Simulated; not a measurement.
# AlPO4 (P3_121): the host for defect calculations, part 4 of 4

Aim: the runs on the perfect crystal AlPO4 (P3_121) that a defect calculation needs first.

Plane-wave PAW DFT, PBEsol; relaxation of the host's cell and atoms (the session's first sound run).

So far. Step 3 (Dielectric tensors of the host): The principal values of the electronic dielectric tensor are 2.41, 2.41 and 2.45. The static dielectric tensor is isotropic, 4.71.

### 7. Defect free supercell relaxed from displaced atoms

This step: plane-wave PAW DFT, PBEsol; relaxation of the defect-free supercell from random displacements, a test of the host's stability.

File pristine.rattled/input.yaml:

```yaml
crystal:
  lattice:
    - [9.9576849971, 5.82e-08, 0.0]
    - [-4.9788425489, 8.6236081413, 0.0]
    - [0.0, 0.0, 11.0221711905]
  atoms:
    - { symbol: Al, position: [0.2335858576, 0.0, 0.3333333333] }
    - { symbol: Al, position: [0.0, 0.2335858576, 0.6666666667] }
    - { symbol: Al, position: [0.2664141424, 0.2664141424, 0.0] }
    - { symbol: P, position: [0.2336602724, 0.0, 0.8333333333] }
    - { symbol: P, position: [0.0, 0.2336602724, 0.1666666667] }
    - { symbol: P, position: [0.2663397276, 0.2663397276, 0.5] }
    - { symbol: O, position: [0.128647309, 0.2072295854, 0.1162008236] }
    - { symbol: O, position: [0.2927704146, 0.4214177236, 0.4495341569] }
    - { symbol: O, position: [0.0785822764, 0.371352691, 0.7828674903] }
    - { symbol: O, position: [0.4214177236, 0.2927704146, 0.5504658431] }
    - { symbol: O, position: [0.371352691, 0.0785822764, 0.2171325097] }
    - { symbol: O, position: [0.2072295854, 0.128647309, 0.8837991764] }
    - { symbol: O, position: [0.2076820092, 0.1455323128, 0.3975138973] }
    - { symbol: O, position: [0.3544676872, 0.0621496964, 0.7308472306] }
    - { symbol: O, position: [0.4378503036, 0.2923179908, 0.064180564] }
    - { symbol: O, position: [0.0621496964, 0.3544676872, 0.2691527694] }
    - { symbol: O, position: [0.2923179908, 0.4378503036, 0.935819436] }
    - { symbol: O, position: [0.1455323128, 0.2076820092, 0.6024861027] }
    - { symbol: Al, position: [0.2335858576, 0.5, 0.3333333333] }
    - { symbol: Al, position: [0.0, 0.7335858576, 0.6666666667] }
    - { symbol: Al, position: [0.2664141424, 0.7664141424, 0.0] }
    - { symbol: P, position: [0.2336602724, 0.5, 0.8333333333] }
    - { symbol: P, position: [0.0, 0.7336602724, 0.1666666667] }
    - { symbol: P, position: [0.2663397276, 0.7663397276, 0.5] }
    - { symbol: O, position: [0.128647309, 0.7072295854, 0.1162008236] }
    - { symbol: O, position: [0.2927704146, 0.9214177236, 0.4495341569] }
    - { symbol: O, position: [0.0785822764, 0.871352691, 0.7828674903] }
    - { symbol: O, position: [0.4214177236, 0.7927704146, 0.5504658431] }
    - { symbol: O, position: [0.371352691, 0.5785822764, 0.2171325097] }
    - { symbol: O, position: [0.2072295854, 0.628647309, 0.8837991764] }
    - { symbol: O, position: [0.2076820092, 0.6455323128, 0.3975138973] }
    - { symbol: O, position: [0.3544676872, 0.5621496964, 0.7308472306] }
    - { symbol: O, position: [0.4378503036, 0.7923179908, 0.064180564] }
    - { symbol: O, position: [0.0621496964, 0.8544676872, 0.2691527694] }
    - { symbol: O, position: [0.2923179908, 0.9378503036, 0.935819436] }
    - { symbol: O, position: [0.1455323128, 0.7076820092, 0.6024861027] }
    - { symbol: Al, position: [0.7335858576, 0.0, 0.3333333333] }
    - { symbol: Al, position: [0.5, 0.2335858576, 0.6666666667] }
    - { symbol: Al, position: [0.7664141424, 0.2664141424, 0.0] }
    - { symbol: P, position: [0.7336602724, 0.0, 0.8333333333] }
    - { symbol: P, position: [0.5, 0.2336602724, 0.1666666667] }
    - { symbol: P, position: [0.7663397276, 0.2663397276, 0.5] }
    - { symbol: O, position: [0.628647309, 0.2072295854, 0.1162008236] }
    - { symbol: O, position: [0.7927704146, 0.4214177236, 0.4495341569] }
    - { symbol: O, position: [0.5785822764, 0.371352691, 0.7828674903] }
    - { symbol: O, position: [0.9214177236, 0.2927704146, 0.5504658431] }
    - { symbol: O, position: [0.871352691, 0.0785822764, 0.2171325097] }
    - { symbol: O, position: [0.7072295854, 0.128647309, 0.8837991764] }
    - { symbol: O, position: [0.7076820092, 0.1455323128, 0.3975138973] }
    - { symbol: O, position: [0.8544676872, 0.0621496964, 0.7308472306] }
    - { symbol: O, position: [0.9378503036, 0.2923179908, 0.064180564] }
    - { symbol: O, position: [0.5621496964, 0.3544676872, 0.2691527694] }
    - { symbol: O, position: [0.7923179908, 0.4378503036, 0.935819436] }
    - { symbol: O, position: [0.6455323128, 0.2076820092, 0.6024861027] }
    - { symbol: Al, position: [0.7335858576, 0.5, 0.3333333333] }
    - { symbol: Al, position: [0.5, 0.7335858576, 0.6666666667] }
    - { symbol: Al, position: [0.7664141424, 0.7664141424, 0.0] }
    - { symbol: P, position: [0.7336602724, 0.5, 0.8333333333] }
    - { symbol: P, position: [0.5, 0.7336602724, 0.1666666667] }
    - { symbol: P, position: [0.7663397276, 0.7663397276, 0.5] }
    - { symbol: O, position: [0.628647309, 0.7072295854, 0.1162008236] }
    - { symbol: O, position: [0.7927704146, 0.9214177236, 0.4495341569] }
    - { symbol: O, position: [0.5785822764, 0.871352691, 0.7828674903] }
    - { symbol: O, position: [0.9214177236, 0.7927704146, 0.5504658431] }
    - { symbol: O, position: [0.871352691, 0.5785822764, 0.2171325097] }
    - { symbol: O, position: [0.7072295854, 0.628647309, 0.8837991764] }
    - { symbol: O, position: [0.7076820092, 0.6455323128, 0.3975138973] }
    - { symbol: O, position: [0.8544676872, 0.5621496964, 0.7308472306] }
    - { symbol: O, position: [0.9378503036, 0.7923179908, 0.064180564] }
    - { symbol: O, position: [0.5621496964, 0.8544676872, 0.2691527694] }
    - { symbol: O, position: [0.7923179908, 0.9378503036, 0.935819436] }
    - { symbol: O, position: [0.6455323128, 0.7076820092, 0.6024861027] }
basis:
  ecutwfc: 420
  xc_grid: 2
hamiltonian:
  xc: pbesol
kpoints:
  mp_grid: { grid: [1, 1, 1], shift: [0.25, 0.25, 0.25] }
scf:
  occupations: { method: fermi_dirac, width: 0.01 }
  max_iter: 80
output:
  forces: true
relax:
  f_tol: 0.01
  max_steps: 120
  random_displacement: { amplitude: 0.08, seed: 1022 }
checkpoint:
  write: "../pristine.rattled.run"
  compress: false
  write_wavefunctions: false
  write_every: 100000
```

On the command line:

```console
$ dft run input.yaml --threads 4 --pin off --max-ram 7536MiB --backend cpu --events-out ev --progress --plain --runs-dir out
```

Numbers of over 12 decimals in the logs are rounded to 6 here.

The program printed:

```text
[...]
Crystal: 72 atoms, lattice volume = 946.487 Å³
Basis set: ecut = 420 eV, 18493 PW (Γ), exchange–correlation on 144×144×150 points (8 copies of the dense FFT grid, shifted against one another)
Bands: 264, of which v1, the nominal top of the filled ones, is band 192 counted from 1 (191 counted from 0)
Symmetry: 1 space group operations
k-points: 1
[...]
SCF iter   1: F=—  HF=-42159.032872 eV  |F-HF|=—  |Δ(HF+E_count)|=         —  Δρ=1.12e-2  dr2=9.12e-1  ethr=1.77e-3  ⟨swp⟩=7.0  Hψ=1386  notcnv=0  defer=46
[...]
SCF iter   7: F=-42158.785836 eV  HF=-42158.785837 eV  |F-HF|=7.67e-7  |Δ(HF+E_count)|=   2.08e-5  Δρ=1.77e-5  dr2=2.34e-6  ethr=6.51e-10  ⟨swp⟩=5.0  Hψ=891  notcnv=0
SCF 1 converged in 7 iterations: F = -42158.785836 eV  dr2 = 2.34e-6
[...]
relax step   1: F+E_penalty+E_count = -42158.78583596 eV  Δ(F+E_penalty+E_count) = +0.000e0 eV  max|allowed force component| = 7.771e0 eV/Å  Δτ_max = 0.0000 Å  (7 SCF iters, dr2 threshold 2.50e-6 eV, accepted)
[...]
relax step   2: F+E_penalty+E_count = -42162.84560639 eV  Δ(F+E_penalty+E_count) = -4.060e0 eV  max|allowed force component| = 4.307e0 eV/Å  Δτ_max = 0.0544 Å  (6 SCF iters, dr2 threshold 1.00e-4 eV, accepted)
relax step   3: F+E_penalty+E_count = -42165.79961649 eV  Δ(F+E_penalty+E_count) = -2.954e0 eV  max|allowed force component| = 8.241e-2 eV/Å  Δτ_max = 0.0929 Å  (7 SCF iters, dr2 threshold 1.00e-4 eV, accepted)
relax step   4: F+E_penalty+E_count = -42165.81329412 eV  Δ(F+E_penalty+E_count) = -1.368e-2 eV  max|allowed force component| = 8.246e-3 eV/Å  Δτ_max = 0.0405 Å  (7 SCF iters, dr2 threshold 4.24e-7 eV, accepted)
[...]
SCF iter   3: F=-42165.813294 eV  HF=-42165.813294 eV  |F-HF|=3.79e-8  |Δ(HF+E_count)|=   6.34e-8  Δρ=1.42e-6  dr2=2.64e-8  ethr=1.78e-11  ⟨swp⟩=2.0  Hψ=614  notcnv=0
SCF 5 converged in 3 iterations: F = -42165.813294 eV  dr2 = 2.64e-8
relax step   5: F+E_penalty+E_count = -42165.81329422 eV  Δ(F+E_penalty+E_count) = -9.471e-8 eV  max|allowed force component| = 8.235e-3 eV/Å  Δτ_max = 0.0000 Å  (3 SCF iters, accepted)
SCF converged after 3 iterations
Free energy (F): -42165.813294 eV
[...]
Internal energy: -42165.813294 eV  (E = F + TS)
E sigma→0 (E₀):  -42165.813294 eV
Fermi energy:    5.221809 eV
[...]
--- Forces (eV/Å), atoms counted from 1 ---
  atom   1  Al     0.00117718     0.00020646     0.00314849
  atom   2  Al     0.00154948     0.00379916     0.00071368
  atom   3  Al    -0.00096808     0.00303262    -0.00213596
  atom   4  P     -0.00108237     0.00197960     0.00079021
  atom   5  P      0.00224753    -0.00380084    -0.00359379
  atom   6  P      0.00174200     0.00461813     0.00274303
  atom   7  O     -0.00464509     0.00223682     0.00012197
  atom   8  O      0.00007159    -0.00369443    -0.00107948
  atom   9  O     -0.00295363    -0.00429821    -0.00105592
  atom  10  O      0.00088947     0.00250301     0.00271304
  atom  11  O     -0.00126981    -0.00278545     0.00135918
  atom  12  O      0.00226093    -0.00278964    -0.00424960
  atom  13  O     -0.00053267    -0.00025224    -0.00484201
  atom  14  O     -0.00323301    -0.00032081    -0.00256597
  atom  15  O      0.00399387     0.00193910     0.00040296
  atom  16  O      0.00112740    -0.00256962     0.00064225
  atom  17  O      0.00073222     0.00030207     0.00063655
  atom  18  O      0.00258902    -0.00141249     0.00225200
  atom  19  Al     0.00370840     0.00431370     0.00117365
  atom  20  Al     0.00342917     0.00045915     0.00096914
  atom  21  Al     0.00265218     0.00293643    -0.00385471
  atom  22  P     -0.00122597     0.00224540     0.00111914
  atom  23  P      0.00091915     0.00228812    -0.00292942
  atom  24  P      0.00012584    -0.00084802     0.00354751
  atom  25  O     -0.00518443     0.00033753     0.00422392
  atom  26  O     -0.00268607    -0.00210166     0.00132897
  atom  27  O     -0.00325371    -0.00327295    -0.00248855
  atom  28  O     -0.00277937    -0.00062607     0.00062526
  atom  29  O     -0.00427503    -0.00163264     0.00420952
  atom  30  O      0.00007921    -0.00139861     0.00060790
  atom  31  O     -0.00507374    -0.00133654    -0.00315009
  atom  32  O     -0.00262673     0.00096325     0.00190659
  atom  33  O     -0.00011234    -0.00121774    -0.00010040
  atom  34  O      0.00200116    -0.00275792    -0.00021165
  atom  35  O      0.00042016     0.00389904     0.00140166
  atom  36  O      0.00044105    -0.00234330     0.00159520
  atom  37  Al     0.00412587    -0.00314499     0.00234453
  atom  38  Al     0.00122621     0.00312318     0.00023308
  atom  39  Al     0.00146189     0.00207255    -0.00474443
  atom  40  P      0.00030296     0.00230675    -0.00354438
[...]
atom  61  O     -0.00274886     0.00239603     0.00556879
  atom  62  O      0.00322111    -0.00062198    -0.00823542
  atom  63  O     -0.00026000    -0.00076245    -0.00143281
  atom  64  O     -0.00099048     0.00189657     0.00341652
  atom  65  O      0.00119555    -0.00290754     0.00222334
  atom  66  O      0.00197552    -0.00316565     0.00001537
  atom  67  O      0.00091821    -0.00238635    -0.00187163
  atom  68  O     -0.00365109     0.00044503     0.00273880
  atom  69  O      0.00280163     0.00202102     0.00051093
  atom  70  O      0.00026877    -0.00381230    -0.00000263
  atom  71  O     -0.00216008     0.00005067    -0.00144792
  atom  72  O      0.00170063    -0.00132283    -0.00136574
  max |Σ_I F_I| component: 5.77e-5 eV/Å
--- Relaxed structure (5 steps of the walk, 5 accepted, 0 SCFs on fresh bases) ---
  F+E_penalty+E_count = -42165.81329422 eV   max|allowed force component| = 8.235e-3 eV/Å
  atoms:
    - { symbol: Al, position: [0.233454, 0.000691, 0.333427] }
    - { symbol: Al, position: [-0.000902, 0.233996, 0.666889] }
    - { symbol: Al, position: [0.266056, 0.267159, 0.000386] }
    - { symbol: P, position: [0.233295, 0.000424, 0.834019] }
    - { symbol: P, position: [-0.000266, 0.234510, 0.167108] }
    - { symbol: P, position: [0.265499, 0.266528, 0.500280] }
    - { symbol: O, position: [0.128606, 0.208286, 0.116824] }
    - { symbol: O, position: [0.292326, 0.421729, 0.449766] }
    - { symbol: O, position: [0.077979, 0.371788, 0.783090] }
    - { symbol: O, position: [0.420440, 0.292768, 0.550865] }
    - { symbol: O, position: [0.370839, 0.079627, 0.216992] }
    - { symbol: O, position: [0.206753, 0.129008, 0.884465] }
    - { symbol: O, position: [0.206816, 0.145645, 0.397852] }
    - { symbol: O, position: [0.354216, 0.062772, 0.731631] }
    - { symbol: O, position: [0.437824, 0.293593, 0.064308] }
    - { symbol: O, position: [0.061751, 0.355308, 0.269596] }
    - { symbol: O, position: [0.291876, 0.438381, 0.935848] }
    - { symbol: O, position: [0.144546, 0.208016, 0.602648] }
    - { symbol: Al, position: [0.233532, 0.500615, 0.333556] }
    - { symbol: Al, position: [5.8897690875137076e-5, 0.734510, 0.666775] }
    - { symbol: Al, position: [0.266026, 0.766637, 0.000367] }
    - { symbol: P, position: [0.233177, 0.500476, 0.833367] }
    - { symbol: P, position: [-0.000314, 0.733898, 0.166987] }
    - { symbol: P, position: [0.267009, 0.767692, 0.500150] }
    - { symbol: O, position: [0.128126, 0.707106, 0.116539] }
    - { symbol: O, position: [0.293735, 0.922737, 0.449359] }
    - { symbol: O, position: [0.078312, 0.871684, 0.783441] }
    - { symbol: O, position: [0.421911, 0.794194, 0.551094] }
    - { symbol: O, position: [0.371094, 0.578638, 0.217115] }
    - { symbol: O, position: [0.207061, 0.629350, 0.883786] }
    - { symbol: O, position: [0.208665, 0.646740, 0.397790] }
    - { symbol: O, position: [0.353796, 0.562492, 0.730741] }
    - { symbol: O, position: [0.437543, 0.792668, 0.064507] }
    - { symbol: O, position: [0.062108, 0.854541, 0.269576] }
    - { symbol: O, position: [0.291849, 0.938203, 0.936505] }
    - { symbol: O, position: [0.145822, 0.709204, 0.602347] }
    - { symbol: Al, position: [0.733210, 0.000587, 0.333611] }
    - { symbol: Al, position: [0.499449, 0.234006, 0.666983] }
    - { symbol: Al, position: [0.766160, 0.267289, 0.000469] }
    - { symbol: P, position: [0.733133, 0.000437, 0.834146] }
    - { symbol: P, position: [0.499689, 0.234939, 0.166997] }
    - { symbol: P, position: [0.765571, 0.266751, 0.500103] }
    - { symbol: O, position: [0.628871, 0.209060, 0.116966] }
    - { symbol: O, position: [0.791963, 0.421896, 0.449802] }
    - { symbol: O, position: [0.578601, 0.372278, 0.782809] }
    - { symbol: O, position: [0.920641, 0.293168, 0.550591] }
    - { symbol: O, position: [0.871046, 0.079346, 0.217458] }
    - { symbol: O, position: [0.706335, 0.128795, 0.884728] }
    - { symbol: O, position: [0.707069, 0.146127, 0.397483] }
    - { symbol: O, position: [0.853434, 0.062822, 0.731311] }
    - { symbol: O, position: [0.937625, 0.293088, 0.064541] }
    - { symbol: O, position: [0.561207, 0.355455, 0.269702] }
    - { symbol: O, position: [0.792343, 0.438520, 0.935637] }
    - { symbol: O, position: [0.644687, 0.207863, 0.602526] }
    - { symbol: Al, position: [0.732973, 0.500787, 0.333698] }
    - { symbol: Al, position: [0.499848, 0.734235, 0.667268] }
    - { symbol: Al, position: [0.766584, 0.767051, 9.254046016959583e-5] }
    - { symbol: P, position: [0.733859, 0.500803, 0.833133] }
    - { symbol: P, position: [0.499818, 0.733768, 0.166728] }
    - { symbol: P, position: [0.766192, 0.767364, 0.500503] }
    - { symbol: O, position: [0.628308, 0.707290, 0.115981] }
    - { symbol: O, position: [0.792320, 0.922432, 0.450241] }
    - { symbol: O, position: [0.578058, 0.871194, 0.784084] }
    - { symbol: O, position: [0.921406, 0.793947, 0.550797] }
    - { symbol: O, position: [0.870549, 0.578957, 0.217293] }
    - { symbol: O, position: [0.707937, 0.629835, 0.883492] }
    - { symbol: O, position: [0.707633, 0.646678, 0.397916] }
    - { symbol: O, position: [0.854563, 0.562671, 0.730564] }
    - { symbol: O, position: [0.937887, 0.792961, 0.064539] }
    - { symbol: O, position: [0.562236, 0.854446, 0.269302] }
    - { symbol: O, position: [0.792634, 0.938809, 0.936410] }
    - { symbol: O, position: [0.645475, 0.708475, 0.603063] }
```

Run time: 21 s. Hardware: 4 threads of Intel Xeon 6975P-C (Granite Rapids), shared host; peak memory 1.7 GiB.

The steps of the relaxation:

| step | energy less that of the first step (eV) | largest force component (eV/Å) |
| --- | --- | --- |
| 1 | 0.0000 | 7.7714 |
| 2 | -4.0598 | 4.3068 |
| 3 | -7.0138 | 0.0824 |
| 4 | -7.0275 | 0.0082 |
| 5 | -7.0275 | 0.0082 |

The atoms that moved most (Å, from the sites as typed, ahead of the random displacement, the mean shift of all atoms taken out):

| atom | dx | dy | dz | length |
| --- | --- | --- | --- | --- |
| O63 | 0.002 | -0.007 | 0.010 | 0.012 |
| O26 | 0.009 | 0.006 | -0.005 | 0.012 |
| O43 | -0.001 | 0.010 | 0.005 | 0.012 |
| O31 | 0.010 | 0.005 | 0.000 | 0.011 |
| O66 | 0.007 | 0.005 | -0.007 | 0.011 |
| O52 | -0.008 | 0.003 | 0.003 | 0.009 |
| O36 | 0.001 | 0.008 | -0.005 | 0.009 |
| O70 | 0.007 | -0.006 | -0.002 | 0.009 |

The relaxation ends 98 meV an atom lower than the displaced start, with a largest force component of 0.0082 eV/Å.

### 8. What came out

```
primitive cell vectors, lengths                                      : 4.979, 4.979, 11.022 Å
electronic dielectric constant                                       : principal values (2.41, 2.41, 2.45)
static dielectric constant                                           : 4.71
gap on the k-mesh of the response run (PBEsol)                       : 5.66 eV
supercell relaxed in its symmetry less the displaced and relaxed one : 0.000 eV
energy an atom at one point at (¼, ¼, ¼) less that on the dense mesh : 0.000 eV
```

In words: Step 7: The energy fell by 7.027 eV from the randomly displaced start; against the sites as typed, O63 ends farthest off, by 0.01 Å, once the mean shift is taken out. The displaced cell ends within 0.01 eV of the symmetric one relaxed in its symmetry, so no lower structure shows in this supercell. The k-mesh can miss the band edges, so this gap is an upper bound at this level. All at zero temperature.

[Logs are printed without paths, hosts, clocks, repeated set-up lines and the standing remarks that a program may print on its own settings, such as how far it seeks lower states.]

[Hosts, paths, dates, database ids (printed as entryN), source tags and the programs' standing remarks are cut or masked in the printed files.]

[Runs of the host that timed out are not shown.]

[For some hosts the program warned that the k-mesh of the response run may be too coarse for force constants and the static dielectric constant; such warnings are not always shown.]
